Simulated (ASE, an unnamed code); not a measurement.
# Wall time against threads for fluorite-type SrCl2, displaced supercell (324 atoms)

The cell holds 324 atoms: 108 Sr and 216 Cl. Its edges and angles: a = 20.930 Å, b = 20.930 Å, c = 20.930 Å, α = 90.0°, β = 90.0°, γ = 90.0°. It derives from SrCl2 (fluorite-type), repeated 3×3×3. Fluorite-type SrCl2 (a = 6.977 Å), 3 x 3 x 3 conventional cells; every coordinate displaced by a Gaussian of 0.03 Å.

Calculated with the unnamed code: Kohn-Sham DFT, PBE, PAW (set soft_2), plane waves; cutoff 420 eV, Γ point, gaussian smearing of 0.025 eV. The same input ran on Arm Neoverse N1, host not shared.

| threads | wall time (s) |
| --- | --- |
| 4 | 1102 |
| 8 | ? |
| 16 | 288.3 |
| 32 | 154.8 |
| 56 | 101.8 |

Task: Fit Amdahl's law to the rows given and interpolate to the withheld row.

Worked fit:

Amdahl's form t = a + b/n is a line in u = 1/n, with a the part that threads don't shorten.

| u = 1/n | v = t (s) |
| --- | --- |
| 0.25 | 1102.42 |
| 0.0625 | 288.26 |
| 0.03125 | 154.79 |
| 0.0178571 | 101.82 |

With n = 4: mean u = 0.0904018, mean v = 411.822, Σ(u − ū)² = 0.035012, Σ(u − ū)(v − v̄) = 151.36. Slope b = 151.36 / 0.035012 = 4323.1; intercept a = v̄ − b ū = 21.008.

At n = 8, t = a + b/n.

Prediction at 8: 561.4 s. The run gave 556.4 s, so the fit is high by 5.0 s (0.89 % of the value).

The fit puts 0.48 % of a one-thread run in the serial part. Among the rows given, the largest relative miss of the fit is at 56, by 3.6 s (3.5 %).

Limits: One timing a row.

[Hosts, paths, dates, database ids (printed as entryN), source tags and the programs' standing remarks are cut or masked in the printed files.]
